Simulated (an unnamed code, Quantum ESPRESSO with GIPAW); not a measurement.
# From a field gradient to a quadrupolar line: 17O in SrHfO3

A plane-wave PAW calculation (PBEsol, the unnamed code) gives this electric field gradient, in 10²¹ V/m² and Cartesian axes, at one O site of SrHfO3 (atom 9; bound to Hf2Sr3; site symmetry 1):

```
     -0.3444        0.3659        0.6535
      0.3659        0.3672        0.4791
      0.6535        0.4791       -0.0228
```

17O has spin 5/2, Q = -0.02558 barn and |γ|/2π = 5.7742 MHz/T. The cell is the Pnma form of a database entry, atoms relaxed, static and at 0 K, with no spin-orbit coupling beside its heavy atoms. 

**Task.** Find C_Q, η_Q and ν_Q, and the shift and width of the central transition under fast MAS at 11.7 T and 20 T.

1. The tensor is symmetric and traceless. Its eigenvalues, ordered by size, are V_xx = -0.1775, V_yy = -0.8567 and V_zz = 1.0342.

2. η_Q = (V_xx − V_yy)/V_zz = 0.657.

3. C_Q = eQV_zz/h. One unit of 10²¹ V/m² with one barn gives 24.18 MHz, so C_Q = 24.18 × −0.02558 × 1.0342 = -0.640 MHz. A spectrum shows its size, not its sign.

4. ν_Q = 3C_Q/[2I(2I−1)] = 0.096 MHz in size, and P_Q = |C_Q|√(1 + η²/3) = 0.684 MHz.

5. The resonances lie at ν0 = 67.56 and 115.48 MHz, so ν_Q/ν0 is 0.001 at most and second order holds. The centre of gravity moves by δ_Q = −(3/40)(P_Q/ν0)² F × 10⁶ ppm, with F = [I(I+1) − 3/4]/[I²(2I−1)²] = 0.08: -0.615 ppm at 11.7 T and -0.211 ppm at 20 T.

6. Summing the second-order term over orientations gives a full width of 1.42 ppm (0.096 kHz) and 0.485 ppm (0.056 kHz). In ppm both fall as 1/B²: (11.7/20)² = 0.342. The spinning rate must pass the static width for this shape to show cleanly.

The run (unnamed code, SCF and fields at the nuclei, PBEsol, SrHfO3, 20 atoms, k-mesh 3×3×3, cutoff 420 eV) took 6 s on 4 threads of Arm Neoverse V1, shared host.

[Banner, clock, file and message-heading lines were taken out of the pw.x and gipaw.x logs.]

[Logs are printed without paths, hosts, clocks, repeated set-up lines and the standing remarks that a program may print on its own settings, such as how far it seeks lower states.]

[Hosts, paths, dates, database ids (printed as entryN), source tags and the programs' standing remarks are cut or masked in the printed files.]

[This study's Quantum ESPRESSO runs used a patched development version (8.0dev).]
